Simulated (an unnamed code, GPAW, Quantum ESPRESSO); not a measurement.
# Monolayer MgTi2S4: surface electronic structure, part 6 of 6

Aim: the bands that angle-resolved photoemission would see on monolayer MgTi2S4, and the vacuum level.

unnamed code, Quantum ESPRESSO 7.5 and GPAW 26.7.0; DFT, PBEsol, plane-wave PAW, default files, scalar-relativistic (the session's first sound run).

So far, work function, upper face (eV): 5.78 in steps 3, 4 and 6.

## 9. The same cell in GPAW

This step: DFT, PBEsol, PAW datasets of GPAW, plane waves, scalar-relativistic (GPAW 26.7.0).

GPAW, with its own PAW datasets and plane waves, is a further check on the main run's cell.

Contents of run.py:

```python
import json
import numpy as np
from ase import Atoms
from ase.parallel import paropen
from gpaw import GPAW, PW, FermiDirac, Mixer, MixerDif, setup_paths

setup_paths.insert(0, '.')
atoms = Atoms(['S', 'Ti', 'S', 'Mg', 'S', 'Ti', 'S'],
              cell=[[3.428047, -0.0, 0.0], [-1.714023, 2.968776, 0.0], [0.0, 0.0, 24.330889]],
              scaled_positions=[[0.666667, 0.333333, 0.686034], [0.333333, 0.666667, 0.630161], [0.666667, 0.333333, 0.564179], [-0.0, -0.0, 0.5], [0.333333, 0.666667, 0.435821], [0.666667, 0.333333, 0.369839], [0.333333, 0.666667, 0.313966]],
              pbc=(True, True, True))
params = dict(mode=PW(420),
              xc='PBEsol',
              kpts={'size': (12, 12, 1), 'gamma': True},
              occupations=FermiDirac(0.05),
              nbands=-8,
              maxiter=200,
              txt='gs.txt',
              mixer=Mixer(0.05, 8, 80))
atoms.calc = calc = GPAW(**params)
atoms.get_potential_energy()
ef = calc.get_fermi_level()
nk, ns = len(calc.get_ibz_k_points()), calc.get_number_of_spins()
out = dict(free=atoms.get_potential_energy(force_consistent=True), ef=ef, nel=calc.get_number_of_electrons(), cell=atoms.cell[:], frac=atoms.get_scaled_positions(wrap=False),
           eig=[[calc.get_eigenvalues(k, s) for k in range(nk)] for s in range(ns)], forces=atoms.get_forces(apply_constraint=False))
out['v'] = calc.get_electrostatic_potential().mean(axis=(0, 1))
out['site_potential'] = calc.get_atomic_electrostatic_potentials()
dos = calc.dos(shift_fermi_level=False)
e = ef + np.arange(-30, 12, 0.05)
out['e'], out['dos'] = e - ef, dos.raw_dos(e, width=0.15)
kpts = [[0.333333, 0.333333, 0.0], [0.316667, 0.316667, 0.0], [0.3, 0.3, 0.0], [0.283333, 0.283333, 0.0], ..., [0.35, 0.3, 0.0]]  # list cut here
bands = calc.fixed_density(kpts=kpts, symmetry='off', txt='bands.txt', convergence={'bands': -2})
out['band_e'] = [[bands.get_eigenvalues(k, s) for k in range(len(kpts))] for s in range(ns)]
bands.write('bands.gpw', mode='all')
with paropen('out.json', 'w') as f:
    json.dump(out, f, default=lambda a: a.tolist())
```

On the command line:

```sh
$ gpaw-setup -f PBEsol S > setup.log
$ gpaw-setup -f PBEsol Ti > setup.log
$ gpaw-setup -f PBEsol Mg > setup.log
$ OMP_NUM_THREADS=1 mpirun -n 8 gpaw python run.py > run.log
```

Numbers of over 12 decimals in the logs are rounded to 6 here.

What it wrote:

```text
__  _  _
 | _ |_)|_||  |
 |__||  | ||/\| - 26.7.0

units:  Angstrom and eV
cores:  8
OpenMP: True

Versions:

Paths:

Git-hashes:

OMP_NUM_THREADS: 1

Environment variables:
  GPAW_CPUPY:          False
  GPAW_DEBUG:          False
  GPAW_MPI_BACKEND:    cgpaw
  GPAW_MPI_OPTIONS:    None
  GPAW_NO_C_EXTENSION: False
  GPAW_NO_GPU_MPI:     False
  GPAW_TRACE:          False
  GPAW_USE_GPUS:       False

Input parameters:
  mode=PW(ecut=420.0),
  kpts=MonkhorstPack(size=(12, 12, 1), gamma=True),
  maxiter=200,
  mixer=Pulay(name='pulay', nmaxold=8, beta=0.05, weight=80, sigma=0.015, g_ss=None),
  nbands=-8,
  occupations=Occupations(name='fermi-dirac', width=0.05, fixmagmom=False),
  xc=XC(name='PBEsol')

Diagonalizing LCAO Hamiltonian
Converting LCAO to pw mode

            S
         Ti

            S

       MgS

            Ti
         S

Atoms  # Å, Bohr magnetons
|   | symbol |         x |        y |         z |    initial magnetic moments |
|---|--------|-----------|----------|-----------|-----------------------------|
| 0 |      S |  1.714025 | 0.989591 | 16.691817 | ( 0.0000,  0.0000,  0.0000) |
| 1 |     Ti | -0.000001 | 1.979185 | 15.332377 | ( 0.0000,  0.0000,  0.0000) |
| 2 |      S |  1.714025 | 0.989591 | 13.726977 | ( 0.0000,  0.0000,  0.0000) |
| 3 |     Mg |  0.000000 | 0.000000 | 12.165444 | ( 0.0000,  0.0000,  0.0000) |
| 4 |      S | -0.000001 | 1.979185 | 10.603912 | ( 0.0000,  0.0000,  0.0000) |
| 5 |     Ti |  1.714025 | 0.989591 |  8.998512 | ( 0.0000,  0.0000,  0.0000) |
| 6 |      S | -0.000001 | 1.979185 |  7.639072 | ( 0.0000,  0.0000,  0.0000) |

Unit cell  # Å
| periodic |         x |         y |         z |   lengths |     angles |
|----------|-----------|-----------|-----------|-----------|------------|
|      yes |  3.428047 | -0.000000 |  0.000000 |  3.428047 |  90.000000 |
|      yes | -1.714023 |  2.968776 |  0.000000 |  3.428047 |  90.000000 |
|      yes |  0.000000 |  0.000000 | 24.330889 | 24.330889 | 119.999991 |

Number of symmetries: 2
Symmetry operations  # r_c * U_cc + t_c -> r_c
|   | kind |            matrix            |
|---|------|------------------------------|
| 0 |  E   |  1, 0, 0,  0, 1, 0,  0, 0, 1 |
| 1 |  i   | -1, 0, 0,  0,-1, 0,  0, 0,-1 |

BZ-sampling:
  Number of BZ points: 144
  Number of IBZ points: 74

  Monkhorst-Pack size: [12, 12, 1]
  Monkhorst-Pack shift: [0.041667, 0.041667, 0.0]

K-points  # in reciprocal-cell coordinates
|     |                                coordinates |     weight |
|-----|--------------------------------------------|------------|
|   0 | ( -0.00000000,  -0.00000000,   0.00000000) | 0.00694444 |
|   1 | ( -0.00000000,   0.08333333,   0.00000000) | 0.01388889 |
|   2 | ( -0.00000000,   0.16666667,   0.00000000) | 0.01388889 |
|   3 | ( -0.00000000,   0.25000000,   0.00000000) | 0.01388889 |
|   4 | ( -0.00000000,   0.33333333,   0.00000000) | 0.01388889 |
|   5 | ( -0.00000000,   0.41666667,   0.00000000) | 0.01388889 |
|   6 | ( -0.00000000,   0.50000000,   0.00000000) | 0.00694444 |
|   7 | (  0.08333333,  -0.41666667,   0.00000000) | 0.01388889 |
|   8 | (  0.08333333,  -0.33333333,   0.00000000) | 0.01388889 |
|   9 | (  0.08333333,  -0.25000000,   0.00000000) | 0.01388889 |
| ... |                                            |            |
|  73 | (  0.50000000,   0.50000000,   0.00000000) | 0.00694444 |

Plane wave coefficients: 4872
Cutoff: 420.0 eV

Spin-components: 1 (collinear spins)
Bands:           37
Projectors:      37
Spin-degeneracy: 2
Datatype:        complex128

  Storage: CPU
  Wave functions: 211_724_064 bytes (26_465_508 per core)
  Projectors: 183_112_704 bytes (22_889_088 per core)

Parallelization:
  kpt:    8
  domain: 1
  band:   1

Density:
  Valence electrons: 58.0
  Components: 1
  Grid points: [ 18  18 120]
  Charge: 0.0  # |e|

Potential:
  Grid points: [ 18  18 120]

species:
  S:
[...]
|   3s |  2.000 |     -62.441 |    1.270 |
    |   4s |  2.000 |      -4.477 |    1.270 |
    |   3p |  6.000 |     -38.776 |    1.058 |
    |   4p |  0.000 |      -1.449 |    1.058 |
    |   3d |  2.000 |      -4.275 |    1.058 |
    |    d |        |      22.937 |    1.058 |

    Using partial waves for Ti as LCAO basis

  Mg:
    name:    Magnesium
    Z:       12.0
    valence: 10
    core:    2
    charge:  0.0  # [|e|]
    compensation charges:
      type: gauss
      rc: 0.33  # [Å]
      lmax: 2
    cutoffs:
      filter: 1.86  # [Å]
      core: 0.54  # [Å]
    projectors
    | kind |    occ | energy [eV] | rcut [Å] |
    |------|--------|-------------|----------|
    |   2s |  2.000 |     -79.588 |    1.090 |
    |   3s |  2.000 |      -4.679 |    1.090 |
    |   2p |  6.000 |     -46.550 |    1.085 |
    |   3p |  0.000 |      -1.306 |    1.085 |
    |    d |        |       0.000 |    1.037 |

    Using partial waves for Mg as LCAO basis

Reference energy: -95193.977946  # eV

eigensolver:
  PPCG
  Converge bands: occupied
  niter=2

density mixing:
  Pulay-Mixer
  Linear mixing parameters: 0.05
  Old densities: 8
  Fourier metric: weight=80, sigma=0.015

occupation numbers:
  Fermi-Dirac:
    width: 0.0500  # eV

poisson solver:
  ecut: 3360.0  # eV

xc functional:
  name: PBEsol with 2 nearest neighbor stencil

convergence criteria:
- Maximum [total energy] change in last 3 cyles: 0.0005 eV / valence electron
- Maximum integral of absolute [dens]ity change: 0.0001 electrons / valence electron
- Maximum integral of absolute [eigenst]ate change: 4e-08 eV^2 / valence electron
maximum number of iterations: 200

SCF iterations
|iter     |      energy | eigst |  dens |
|---------|-------------|-------|-------|
|iter:   1|  -43.852387 | +0.10 |       |
|iter:   2|  -43.551943 | -1.21 | -1.18 |
|iter:   3|  -43.003737 | -1.24 | -1.24 |
|iter:   4|  -42.707406 | -1.37 | -1.38 |
|iter:   5|  -42.673146 | -1.82 | -1.58 |
|iter:   6|  -42.665897 | -2.56 | -1.71 |
|iter:   7|  -42.664872c| -2.97 | -1.93 |
|iter:   8|  -42.665759c| -3.18 | -2.11 |
|iter:   9|  -42.666428c| -3.50 | -2.50 |
|iter:  10|  -42.665148c| -3.52 | -2.50 |
|iter:  11|  -42.665082c| -4.26 | -3.21 |
|iter:  12|  -42.665156c| -4.72 | -3.23 |
|iter:  13|  -42.665120c| -5.51 | -3.55 |
|iter:  14|  -42.665105c| -5.50 | -3.81 |
|iter:  15|  -42.665124c| -5.70 | -3.86 |
|iter:  16|  -42.665119c| -6.58 | -4.34c|
|iter:  17|  -42.665118c| -7.10 | -4.53c|
|iter:  18|  -42.665119c| -7.36 | -4.56c|
|iter:  19|  -42.665115c| -7.30 | -4.62c|
|iter:  20|  -42.665117c| -7.54c| -4.71c|

Converged in 20 steps
Energy contributions relative to reference atoms: (reference = -95193.977946)

Energy contributions:
  Kinetic:          38.765588
  Coulomb:         -38.367576
  Zero:              0.125612
  External:          0.000000
  Xc:              -43.157324
  Entropy:          -0.062833
  Spinorbit:         0.000000
  ----------------------------
  Free energy:     -42.696533
  Extrapolated:    -42.665117

dipole moment: (-2.461014, -4.262601, 0.000010)  # |e|*Ang

Fermi level: 0.614
Eigenvalues  # (at kpt = [-0.000, -0.000, 0.000])
| band index |      eig [eV] | occ [0-2] |
|------------|---------------|-----------|
|          0 |       -75.793 |     2.000 |
|        ... |               |           |
|         20 |        -2.274 |     2.000 |
|         21 |        -2.152 |     2.000 |
|         22 |        -2.152 |     2.000 |
|         23 |        -1.290 |     2.000 |
|         24 |        -1.290 |     2.000 |
[...]
|         34 |         3.267 |     0.000 |
|         35 |         3.267 |     0.000 |
|         36 |         3.300 |     0.000 |

No gap
No difference between direct/indirect transitions

Forces  # eV/Ang
|        x |        y |        z |
|----------|----------|----------|
| -0.00002 |  0.00004 |  0.15622 |  # S    0
|  0.00003 | -0.00005 |  0.08282 |  # Ti   1
| -0.00002 |  0.00002 | -0.02067 |  # S    2
|  0.00000 |  0.00000 |  0.00000 |  # Mg   3
|  0.00002 | -0.00002 |  0.02067 |  # S    4
| -0.00003 |  0.00005 | -0.08282 |  # Ti   5
|  0.00002 | -0.00004 | -0.15622 |  # S    6

  Init:     3.630  # ╸
  Forces:   0.617  #

Max RSS: 322.996  # MiB
```

Numbers from this step:

| Item | Value |
| --- | --- |
| free energy | -42.70 eV |
| Fermi energy | 0.6137 eV |
| work function, upper face | 5.779 eV |
| work function, lower face | 5.779 eV |
| DOS at the Fermi level | 7.6 states/eV/cell |

A(k,E), total over k along the path and E. Zero: Fermi level.

Ten even steps from '_' (0.08 eV⁻¹) to '@' (6.12 eV⁻¹), each cell a mean:
```
::::--++++==----::................::----==++%%@@@@##++==--::
++**++==--==++**####%%%%%%%%%%######********++====++******++
--::::::::::----==++##%%%%%%##**==----::....________....::--
::....____....--++==::......::--++--..________________..::::
--======--====--..______________..--====--::::::--========--
____....::....________________________::--------::......____
____________________________________________________________
____________________..........______________________________
------====--------==**%%@@@@**==------::::::::::::::--------
::::::::::--==++**##%%**++**##%%######%%%%%%%%%%##==--::::::
____..::==++====++**++**##**++**++----::::::::::::==--..____
--======::..::**%%##%%@@%%@@%%**####++--::::........::====--
--::....::==%%++::----......--==::--**==========--::....::--
--====++****--..--::__________::--....====--::::------====--
++++==++++::..::--______________::--....::==++++++****++++++
--==++==----++++..______________..====--::::--------====----
::------------....::::::::::::::....--::::::::::::::--==--::
**==::..::::________________________..::........______..--**
==------::::....____________________..::::..________..::--==
....::..........::......____....::::....::----::::------::..
____________________..........____________..::::::::..______
____________________________________________________________
```
Columns: k along the path (Å⁻¹) from 0 to 2.89; rows upwards: E (eV) from -7.7 to 2.03.

Peaks of A(k,E) at the labelled points: for each region the eleven nearest the zero at most, each over 6 % of that point's highest, and the highest may be left out; weight and spread sum the levels within three half widths or 0.3 eV, so near peaks share levels. Peaks of the spectral function, the first 40 of 69 rows:

```csv
point,weight on,E (eV),A (1/eV),weight near the peak,rms spread of levels (eV)
K,total,-6.26,2.838,3,0.189
K,total,-5.86,5.092,4,0.242
K,total,-4.62,4.853,2,0
K,total,-4.16,4.869,2,0.002
K,total,-3.28,4.509,2,0
K,total,-1.88,4.375,2,0
K,total,0.08,2.775,2,0.141
K,total,0.32,2.838,2,0.141
K,total,1.18,4.899,3,0.137
K,total,1.44,3.335,3,0.137
K,top,-5.86,0.379,0.25,0.222
K,top,-4.6,1.089,1.39,0.208
K,top,-4.16,2.26,0.993,0.002
K,top,-3.28,2.036,0.913,0
K,top,-1.88,1.79,0.82,0
K,top,0.08,1.071,0.808,0.141
K,top,0.32,1.188,0.808,0.141
K,top,1.18,1.995,1.12,0.125
K,middle,-6.26,2.348,2.462,0.191
K,middle,-5.86,4.041,3.263,0.244
K,middle,-4.62,2.365,1.062,0
K,middle,-3.28,0.422,0.169,0
K,middle,-1.88,0.691,0.312,0
K,middle,0.06,0.546,0.327,0.133
K,middle,1.46,0.978,0.585,0.137
Γ,total,-6.94,2.163,1,0
Γ,total,-5.38,2.204,1,0
Γ,total,-2.86,8.526,5,0.089
Γ,total,-1.84,9.634,5,0.057
Γ,total,1,6.145,6,0.148
Γ,total,1.26,8.8,6,0.148
Γ,top,-6.94,0.411,0.188,0
Γ,top,-5.38,0.701,0.32,0
Γ,top,-2.86,1.885,1.156,0.098
Γ,top,-1.86,3.323,1.732,0.055
Γ,top,0.98,2.2,1.991,0.152
Γ,top,1.26,2.766,1.991,0.152
Γ,middle,-6.94,1.168,0.544,0
Γ,middle,-5.38,0.693,0.31,0
Γ,middle,-2.84,4.37,2.466,0.077
```

The planar mean, electrostatic potential oscillates, so the rows of the table below give means over windows of 1.52 Å about each position, cut where the curve ends. Its maxima inside the range that stand out by 2 % of the span (Å: eV): 8.3: -6.06, 9.8: -4.08, 11.5: -3.62, 12.9: -3.62, 14.5: -4.08, 16.0: -6.06. Its minima: 7.7: -15.6, 9.0: -14.2, 10.6: -16.8, 12.2: -8.97, 13.7: -16.8, 15.3: -14.2, 16.6: -15.6.

From the Fermi level. Table of planar mean, electrostatic potential by z; means over each step:

```csv
z (Å),"planar mean, electrostatic potential (eV)"
0.76,5.78
2.28,5.78
3.80,5.78
5.32,5.72
6.84,-0.690
8.36,-10.7
9.88,-9.01
11.40,-7.53
12.92,-7.48
14.44,-9.03
15.96,-10.7
17.48,-0.838
19.00,5.71
20.52,5.78
22.04,5.78
23.56,5.78
```

The DOS has structure finer than the step of the table below, so its rows give means over 0.5 eV, whole bins alone (the curve runs from -16.4 to 2.05 eV). Peaks (eV: height): -12.05: 6.57, -6.45: 4.91, -5.25: 4.88, -4.65: 6.24, -1.95: 10.0, -0.05: 8.41, 1.55: 11.5.

DOS against E, zero at the Fermi level; means over each step:

E (eV), DOS (states/eV/cell) and a bar:
```
    -16.0        0.0 
    -15.5        0.0 
    -15.0        0.6 ##
    -14.5        1.5 #####
    -14.0        2.8 #########
    -13.5        3.1 ##########
    -13.0        0.7 ##
    -12.5        3.0 #########
    -12.0        4.3 #############
    -11.5        0.0 
    -11.0        0.0 
    -10.5        0.0 
    -10.0        0.0 
     -9.5        0.0 
     -9.0        0.0 
     -8.5        0.0 
     -8.0        0.0 
     -7.5        0.0 
     -7.0        1.1 ###
     -6.5        4.0 ############
     -6.0        1.4 #####
     -5.5        2.8 #########
     -5.0        3.9 ############
     -4.5        5.3 ################
     -4.0        5.1 ################
     -3.5        4.5 ##############
     -3.0        5.1 ################
     -2.5        5.1 ################
     -2.0        8.5 ##########################
     -1.5        1.2 ####
     -1.0        0.0 
     -0.5        0.5 ##
      0.0        5.6 ##################
      0.5        1.5 #####
      1.0        3.8 ############
      1.5        9.6 ##############################
```

Levels are drawn here with a half width of 0.15 eV, so heights of A(k,E) don't compare between steps with other widths.

## 10. Cross-check between programs

Each program ran the same cell and functional with its own potentials and basis. Levels are from each run's zero of energy.

```csv
quantity,unnamed code,QE,GPAW
"work function, upper face (eV)",5.78,5.78,5.78
level at K (eV),0.05,0.05,0.06
level at K (eV),0.34,0.34,0.34
level at K (eV),1.18,1.18,1.18
level at K (eV),1.47,1.47,1.47
level at Γ (eV),0.95,0.95,0.95
level at Γ (eV),0.97,0.97,0.97
level at Γ (eV),1.23,1.22,1.23
level at Γ (eV),1.31,1.31,1.31
level at M (eV),-0.19,-0.19,-0.19
level at M (eV),-0.14,-0.14,-0.14
level at M (eV),1.64,1.64,1.64
level at M (eV),1.71,1.71,1.71
```

## 11. What came out

```json
{
 "work function": "5.78 eV"
}
```

In words: The Fermi level of monolayer MgTi2S4 lies 5.78 eV below the vacuum. At 21.2 eV the valence spectrum has its highest listed peaks within 10.8 eV at 0.1 eV (Ti 3d), 2.0 eV (S 3p), 3.0 eV (S 3p), 3.9 eV (S 3p) and 4.0 eV (S 3p). At 1486.7 eV the valence spectrum has its highest listed peaks within 13 eV at 1.9 eV (S 3p), 3.1 eV (S 3p), 4.7 eV (S 3p) and 12.2 eV (S 3s). The shell named is the one with most of the intensity, cross sections included, not always the one with most states there. In the main run, from 1486.7 eV towards hard X-rays the S 3s share grows by 22 points, as its cross section falls more slowly with photon energy than those of the shells it gains on. The plane-wave programs agree on the work function, upper face to 0.01 eV. Over the 12 levels in this table, those of QE differ from the unnamed code's by 0.000 eV on average and 0.002 eV at most, matching each to the nearest level within 0.3 eV. Over the 12 levels in this table, those of GPAW differ from the unnamed code's by 0.001 eV on average and 0.002 eV at most, matching each to the nearest level within 0.3 eV. The run has no spin polarisation and ends without a clear gap; magnetic or distorted states weren't searched for. The structure comes from a computed Materials Project entry, not from a measurement. The in-plane lattice is the parent's, not this functional's own. Small or evenly spaced maxima in the DOS and spectra can be ripples of the k-mesh.

[Logs are printed without paths, hosts, clocks, repeated set-up lines and the standing remarks that a program may print on its own settings, such as how far it seeks lower states.]

[Hosts, paths, dates, database ids (printed as entryN), source tags and the programs' standing remarks are cut or masked in the printed files.]

[Maps of the electrostatic potential energy from the unnamed code leave out the sawtooth potential of an applied field or a dipole correction, so their vacuum need not be flat; work functions include it.]
